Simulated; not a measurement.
# Calculated records

```
Electron–phonon scattering in MnSe (Fm-3m)
1.0
     0.00000    2.61171    2.61171
     2.61171    0.00000    2.61171
     2.61171    2.61171    0.00000
Mn Se
1 1
Direct
  0.00000 0.00000 0.00000
  0.50000 0.50000 0.50000
# method: DFT PBEsol, scalar-relativistic, plane waves, PAW; PAW set soft_1
# program: unnamed code
# settings of one run: cutoff 420 eV, 12×12×12 k-mesh, Gaussian occupations, smearing width 0.15 eV, collinear spin, 20×20×20 scattering mesh, 4×4×4 q-mesh, PAW set soft 1, starting moments 4.28 0 μB
# cost: 9 runs, 14 min in all on 4 threads of Intel Xeon 6975P-C (Granite Rapids), shared host (the runs of this entry)
# notes: The run is spin-polarised, with a total moment of 4.31 μB a cell (absolute 4.31). The crystal may be a metal at this level alone. This may be a metal at this level alone: the functional, the spin order or a missing U can close a gap that the real material has. In the run quoted no mode is imaginary at the wavevectors of the 4×4×4 mesh; wavevectors off that mesh are interpolated. Only scattering by harmonic phonons counts; impurities, grain boundaries, magnons and spin disorder and thermal expansion are left out. The magnetic order is the one started from and need not be the ground state.
# run: PBEsol, q 4×4×4, k 12×12×12, scattering 20×20×20
# coupling constant λ: spin up: 0.483; spin down: 0.469
# log mean phonon energy ħω_log: spin up: 12.8 meV; spin down: 14.1 meV
# states at the Fermi level: spin up: 0.448 states/eV/spin/cell; spin down: 0.723 states/eV/spin/cell
# resistivity at 300 K: 19 μΩ cm
# Drude plasma energy: spin up: 4.68 eV; spin down: 3.19 eV
# resistivity times mean free path: 10.1 × 10⁻¹⁶ Ω m²
# Hall coefficient at 300 K: 16 × 10⁻¹¹ m³/C
# change between its two finest scattering meshes: λ 5 %, resistivity at 300 K 4 %
# time of that run: 9.4 min
```

[Logs are printed without paths, hosts, clocks, repeated set-up lines and the standing remarks that a program may print on its own settings, such as how far it seeks lower states.]

[Hosts, paths, dates, database ids (printed as entryN), source tags and the programs' standing remarks are cut or masked in the printed files.]
